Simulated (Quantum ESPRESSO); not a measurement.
# KZnF3 (Pm-3m): functionals and potentials for phonons, part 4 of 4

Wanted: the same phonon run on KZnF3 (Pm-3m) at several levels.

Quantum ESPRESSO 7.5; DFT LDA, scalar-relativistic, plane waves, PseudoDojo norm-conserving pseudopotentials.

So far, mean static dielectric tensor (ions relaxed, fixed cell): step 6 (zone-centre analysis) 9.27; step 11 (PBE PseudoDojo norm-conserving, cell volume +11.8 %) 10.4.

## (12) A frozen mode, PBE, PseudoDojo NC

Level of this step: DFT PBE, scalar-relativistic, plane waves, PseudoDojo norm-conserving pseudopotentials (Quantum ESPRESSO).

The atoms are moved along one mode, by 0.015 Å at most in any Cartesian component, and the restoring forces give its frequency without the response code: a check of the response kernel of this functional.

frozen.in reads:

```
&control
   calculation = 'scf'
   prefix = 'x'
   outdir = './tmp'
   pseudo_dir = './pseudo'
   tprnfor = .true.
/
&system
   ibrav = 1
   celldm(1) = 7.78552625
   nat = 5
   ntyp = 3
   ecutwfc = 84.0
   occupations = 'fixed'
   nbnd = 27
/
&electrons
   conv_thr = 1.0d-11
   mixing_beta = 0.7
   electron_maxstep = 100
/
ATOMIC_SPECIES
 K      39.0983  K.upf
 Zn     65.3800  Zn.upf
 F      18.9984  F.upf
ATOMIC_POSITIONS crystal
 K     -0.000000719  -0.000008632  -0.000006834
 Zn     0.499945761   0.499424507   0.499524641
 F      0.499922601   0.499178540   0.003006690
 F      0.000343135   0.499178540   0.499321470
 F      0.499922601   0.003640845   0.499321470
K_POINTS automatic
 6 6 6 0 0 0
```

On the command line:

```console
OMP_NUM_THREADS=1 mpirun -n 8 pw.x -nk 8 -in frozen.in > frozen.out
```

The log of the run:

```text
[banner, memory and clock lines left out]
Program PWSCF v.7.5

     G-vector sticks info

     bravais-lattice index     =            1
     lattice parameter (alat)  =       7.7855  a.u.
     unit-cell volume          =     471.9152 (a.u.)^3
     number of atoms/cell      =            5
     number of atomic types    =            3
     number of electrons       =        50.00
     number of Kohn-Sham states=           27
     kinetic-energy cutoff     =      84.0000  Ry
     charge density cutoff     =     336.0000  Ry
     scf convergence threshold =      1.0E-11
     mixing beta               =       0.7000
     number of iterations used =            8  plain     mixing
     Exchange-correlation= PBE
                           (   1   4   3   4   0   0   0)

     celldm(1)=   7.785526  celldm(2)=   0.000000  celldm(3)=   0.000000
     celldm(4)=   0.000000  celldm(5)=   0.000000  celldm(6)=   0.000000

     crystal axes: (cart. coord. in units of alat)
               a(1) = (   1.000000   0.000000   0.000000 )
               a(2) = (   0.000000   1.000000   0.000000 )
               a(3) = (   0.000000   0.000000   1.000000 )

     reciprocal axes: (cart. coord. in units 2 pi/alat)
               b(1) = (  1.000000  0.000000  0.000000 )
               b(2) = (  0.000000  1.000000  0.000000 )
               b(3) = (  0.000000  0.000000  1.000000 )

     PseudoPot. # 1 for K  read from file:
     ./pseudo/K.upf
     Pseudo is Norm-conserving + core correction, Zval =  9.0
     Using radial grid of 2222 points,  6 beta functions with:
                l(1) =   0
                l(2) =   0
                l(3) =   1
                l(4) =   1
                l(5) =   2
                l(6) =   2

     PseudoPot. # 2 for Zn read from file:
     ./pseudo/Zn.upf
     Pseudo is Norm-conserving + core correction, Zval = 20.0
     Using radial grid of 1326 points,  6 beta functions with:
                l(1) =   0
                l(2) =   0
                l(3) =   1
                l(4) =   1
                l(5) =   2
                l(6) =   2

     PseudoPot. # 3 for F  read from file:
     ./pseudo/F.upf
     Pseudo is Norm-conserving + core correction, Zval =  7.0
     Using radial grid of  832 points,  5 beta functions with:
                l(1) =   0
                l(2) =   0
                l(3) =   1
                l(4) =   1
                l(5) =   2

     atomic species   valence    mass     pseudopotential
     K                 9.00    39.09830     K ( 1.00)
     Zn               20.00    65.38000     Zn( 1.00)
     F                 7.00    18.99840     F ( 1.00)

     No symmetry found

   Cartesian axes

     site n.     atom                  positions (alat units)
         1        K      tau(   1) = (  -0.0000007  -0.0000086  -0.0000068  )
         2        Zn     tau(   2) = (   0.4999458   0.4994245   0.4995246  )
         3        F      tau(   3) = (   0.4999226   0.4991785   0.0030067  )
         4        F      tau(   4) = (   0.0003431   0.4991785   0.4993215  )
         5        F      tau(   5) = (   0.4999226   0.0036408   0.4993215  )

     number of k points=   112

     Number of k-points >= 100: set verbosity='high' to print them.

     Dense  grid:    49029 G-vectors     FFT dimensions: (  45,  45,  45)

     Initial potential from superposition of free atoms

     starting charge      49.9806, renormalised to      50.0000
     Starting wfcs are   27 randomized atomic wfcs

     per-process dynamical memory:    65.8 Mb

     Self-consistent Calculation

     iteration #  1     ecut=    84.00 Ry     beta= 0.70
     Davidson diagonalization with overlap
     ethr =  1.00E-02,  avg # of iterations =  3.5

     total energy              =    -626.28315223 Ry
     estimated scf accuracy    <       0.56762861 Ry

     iteration #  2     ecut=    84.00 Ry     beta= 0.70
     Davidson diagonalization with overlap
     ethr =  1.14E-03,  avg # of iterations =  2.9

     total energy              =    -626.44690861 Ry
     estimated scf accuracy    <       0.53190515 Ry

     iteration #  3     ecut=    84.00 Ry     beta= 0.70
     Davidson diagonalization with overlap
     ethr =  1.06E-03,  avg # of iterations =  2.0

     total energy              =    -626.55104716 Ry
     estimated scf accuracy    <       0.00231082 Ry

     iteration #  4     ecut=    84.00 Ry     beta= 0.70
     Davidson diagonalization with overlap
     ethr =  4.62E-06,  avg # of iterations =  8.5

     total energy              =    -626.55171181 Ry
     estimated scf accuracy    <       0.00084916 Ry

     iteration #  5     ecut=    84.00 Ry     beta= 0.70
     Davidson diagonalization with overlap
     ethr =  1.70E-06,  avg # of iterations =  2.0

     total energy              =    -626.55189100 Ry
     estimated scf accuracy    <       0.00000700 Ry

     iteration #  6     ecut=    84.00 Ry     beta= 0.70
     Davidson diagonalization with overlap
     ethr =  1.40E-08,  avg # of iterations =  4.9

     total energy              =    -626.55189512 Ry
     estimated scf accuracy    <       0.00000709 Ry

     iteration #  7     ecut=    84.00 Ry     beta= 0.70
     Davidson diagonalization with overlap
     ethr =  1.40E-08,  avg # of iterations =  2.0

     total energy              =    -626.55189598 Ry
     estimated scf accuracy    <       0.00000027 Ry

     iteration #  8     ecut=    84.00 Ry     beta= 0.70
     Davidson diagonalization with overlap
     ethr =  5.30E-10,  avg # of iterations =  3.0

     total energy              =    -626.55189609 Ry
     estimated scf accuracy    <       0.00000004 Ry

     iteration #  9     ecut=    84.00 Ry     beta= 0.70
     Davidson diagonalization with overlap
     ethr =  8.05E-11,  avg # of iterations =  2.7

     total energy              =    -626.55189608 Ry
     estimated scf accuracy    <       0.00000002 Ry

     iteration # 10     ecut=    84.00 Ry     beta= 0.70
     Davidson diagonalization with overlap
     ethr =  3.74E-11,  avg # of iterations =  2.1

     total energy              =    -626.55189609 Ry
     estimated scf accuracy    <          1.1E-10 Ry

     iteration # 11     ecut=    84.00 Ry     beta= 0.70
     Davidson diagonalization with overlap
     ethr =  2.21E-13,  avg # of iterations =  5.0

     End of self-consistent calculation

     Number of k-points >= 100: set verbosity='high' to print the bands.

     highest occupied, lowest unoccupied level (ev):     4.2695    8.1122

!    total energy              =    -626.55189609 Ry
     estimated scf accuracy    <          9.7E-12 Ry

     The total energy is the sum of the following terms:
     one-electron contribution =    -458.51331800 Ry
     hartree contribution      =     249.74529027 Ry
     xc contribution           =     -91.23046814 Ry
     ewald contribution        =    -326.55340022 Ry

     convergence has been achieved in  11 iterations

     Forces acting on atoms (cartesian axes, Ry/au):

     atom    1 type  1   force =     0.00000244    0.00002605    0.00002146
     atom    2 type  2   force =     0.00029791    0.00317020    0.00261569
     atom    3 type  3   force =     0.00012315    0.00130676   -0.00479525
     atom    4 type  3   force =    -0.00054670    0.00130604    0.00107861
     atom    5 type  3   force =     0.00012319   -0.00580905    0.00107949

     Total force =     0.008933     Total SCF correction =     0.000005

     XML data file, charge density, pseudopotentials, collected wavefunctions
```

Elapsed: 38 s, on 8 MPI ranks of Arm Neoverse V2, shared host.

This step gave:

| Property | Result |
| --- | --- |
| gap on the k-mesh | 3.843 eV |
| frequency from the forces | 377.5 cm⁻¹ |
| frequency from linear response | 377.2 cm⁻¹ |

The forces give 377.5 cm⁻¹ against 377.2 cm⁻¹ from linear response after the sum rule.

## (13) Check by a frozen phonon, PBE, PseudoDojo NC

The atoms are moved along one mode, by 0.015 Å at most in any Cartesian component, and the restoring forces give its frequency without the response code: a check of the response kernel of this functional.

frozen.in: that of step 12 with these lines changed.

```diff
@@ -26,7 +26,7 @@
 ATOMIC_POSITIONS crystal
- K     -0.000000719  -0.000008632  -0.000006834
- Zn     0.499945761   0.499424507   0.499524641
- F      0.499922601   0.499178540   0.003006690
- F      0.000343135   0.499178540   0.499321470
- F      0.499922601   0.003640845   0.499321470
+ K     -0.000018930  -0.000043749   0.003640845
+ Zn     0.500004880   0.500011386   0.499051409
+ F      0.500007845   0.500018104  -0.001185215
+ F      0.000006035   0.500018104   0.498478653
+ F      0.500007845   0.000014483   0.498478653
 K_POINTS automatic
```

The log of the run:

```text
[banners, grids, parts of the stress and lines that vanish by symmetry left out]
[banner, memory and clock lines left out]
Program PWSCF v.7.5

[...]
kinetic-energy cutoff     =      84.0000  Ry
     charge density cutoff     =     336.0000  Ry
     scf convergence threshold =      1.0E-11
[...]
Exchange-correlation= PBE
                           (   1   4   3   4   0   0   0)
[...]
number of k points=   112
[...]
End of self-consistent calculation
[...]
highest occupied, lowest unoccupied level (ev):     4.2682    8.1118
!    total energy              =    -626.55204015 Ry
[...]
convergence has been achieved in  11 iterations
[...]
atom    1 type  1   force =     0.00000580    0.00001341   -0.00111624
     atom    2 type  2   force =    -0.00000262   -0.00000576    0.00049377
     atom    3 type  3   force =    -0.00000118   -0.00000255    0.00017390
     atom    4 type  3   force =    -0.00000081   -0.00000257    0.00022429
     atom    5 type  3   force =    -0.00000119   -0.00000252    0.00022428
     Total force =     0.001273     Total SCF correction =     0.000002

     XML data file, charge density, pseudopotentials, collected wavefunctions
```

Run time: 38 s. Hardware: 8 MPI ranks.

Read from the output:

```
gap on the k-mesh              : 3.844 eV
frequency from the forces      : 115.3 cm⁻¹
frequency from linear response : 115.3 cm⁻¹
```

The forces give 115.3 cm⁻¹ against 115.3 cm⁻¹ from linear response after the sum rule.

## (14) The LO-TO splitting (0 0 1)

dynmat.in reads:

```
&input
   fildyn = 'g.dyn'
   asr = 'simple'
   fileig = 'dynmat.eig'
   q(1) = 0.0
   q(2) = 0.0
   q(3) = 1.0
/
```

On the command line:

```console
dynmat.x -in dynmat.in > dynmat.out
```

The log of the run:

```text
[banners, grids, parts of the stress and lines that vanish by symmetry left out]
[banner, memory and clock lines left out]
Program DYNMAT v.7.5

     Reading Dynamical Matrix from file g.dyn
     ...Force constants read
     ...epsilon and Z* read

     Polarizability (A^3 units)
     multiply by 0.686974 for Clausius-Mossotti correction
         7.607099    0.000000    0.000000
         0.000000    7.607099    0.000000
         0.000000    0.000000    7.607099

     IR activities are in (D/A)^2/amu units

# mode   [cm-1]    [THz]      IR
    1     -0.00   -0.0000    0.0000
    2     -0.00   -0.0000    0.0000
[...]
14    377.23   11.3090    3.0664
   15    454.55   13.6270    6.6379

[end of the log left out, with the tail of the file of modes that dynmat.x writes under the same name]
```

Wall time 0.47 s (1 thread).

This step gave:

* highest mode moved by the LO-TO term: 454.6 cm⁻¹

Zone-centre frequencies as printed; negative means imaginary. Modes:

| mode | frequency (cm⁻¹) |
| --- | --- |
| 1 | 0 |
| 2 | 0 |
| 3 | 0 |
| 4 | 115.3 |
| 5 | 115.3 |
| 6 | 131.9 |
| 7 | 145.3 |
| 8 | 145.3 |
| 9 | 145.3 |
| 10 | 175.6 |
| 11 | 175.6 |
| 12 | 267.5 |
| 13 | 377.2 |
| 14 | 377.2 |
| 15 | 454.6 |

The field moves 3 modes; the highest of them now lies at 455 cm⁻¹, where the highest that moved away lay at 377.

## (15) All levels side by side

Simple sum rule. Levels:

| functional | potentials | ecutwfc (Ry) | k mesh | volume (Å³/atom) | pressure (GPa) | gap (eV) | optical mode 1 (cm⁻¹) | optical mode 2 (cm⁻¹) | optical mode 3 (cm⁻¹) | optical mode 4 (cm⁻¹) | optical mode 5 (cm⁻¹) | optical mode 6 (cm⁻¹) | optical mode 7 (cm⁻¹) | optical mode 8 (cm⁻¹) | optical mode 9 (cm⁻¹) | optical mode 10 (cm⁻¹) | optical mode 11 (cm⁻¹) | optical mode 12 (cm⁻¹) | mean ε∞ | CPU time (s) |
| --- | --- | --- | --- | --- | --- | --- | --- | --- | --- | --- | --- | --- | --- | --- | --- | --- | --- | --- | --- | --- |
| LDA | PseudoDojo norm-conserving | 84 | 6x6x6 | 12.51 | -0.01 | 3.92 | 128.1 | 128.1 | 128.1 | 145.9 | 145.9 | 145.9 | 182.2 | 182.2 | 182.2 | 457.5 | 457.5 | 457.5 | 2.455 | 3600 |
| PBE | PseudoDojo norm-conserving | 84 | 6x6x6 | 13.99 | 0 | 3.844 | 115.3 | 115.3 | 115.3 | 145.3 | 145.3 | 145.3 | 175.6 | 175.6 | 175.6 | 377.2 | 377.2 | 377.2 | 2.367 | 4169 |

## (16) Outcome

```yaml
space_group_after_relaxation: Pm-3m
volume_per_atom: 12.5 Å³
gap_on_the_k_mesh: 3.92 eV
highest_optical_zone_centre_mode_no_lo_to_term: 457.5 cm⁻¹
lowest_optical_zone_centre_mode: 128.1 cm⁻¹
highest_mode_moved_by_the_lo_to_term: 525.2 cm⁻¹
mean_high_frequency_dielectric_constant: 2.46
largest_born_charge_in_size_third_of_the_trace: 2.30 e
mean_static_dielectric_constant: 9.27
imaginary_optical_modes_at_the_zone_centre_first_level_no_q_mesh_in_this_session: none
highest_listed_optical_mode_lda_with_pseudodojo_nc: 457.5 cm⁻¹
highest_listed_optical_mode_pbe_with_pseudodojo_nc: 377.2 cm⁻¹
```

Counted from their means, the levels span 11.1 % in volume and 19.2 % in the highest listed mode. At the LDA level the optical modes of KZnF3 (Pm-3m) at the zone centre (no LO-TO term) run from 128 to 457 cm⁻¹. Along the directions run, the highest mode that the macroscopic field moves lies at 525 cm⁻¹. Lattice motion raises the mean dielectric constant from 2.455 to 9.275. Of the 12 optical modes, 9 are infrared active alone and 3 are silent. These are harmonic frequencies at zero temperature: anharmonic shifts and linewidths and thermal expansion are left out.

[Host names and launcher messages were left out of these logs when they were recorded.]

[Logs are printed without paths, hosts, clocks, repeated set-up lines and the standing remarks that a program may print on its own settings, such as how far it seeks lower states.]

[Hosts, paths, dates, database ids (printed as entryN), source tags and the programs' standing remarks are cut or masked in the printed files.]
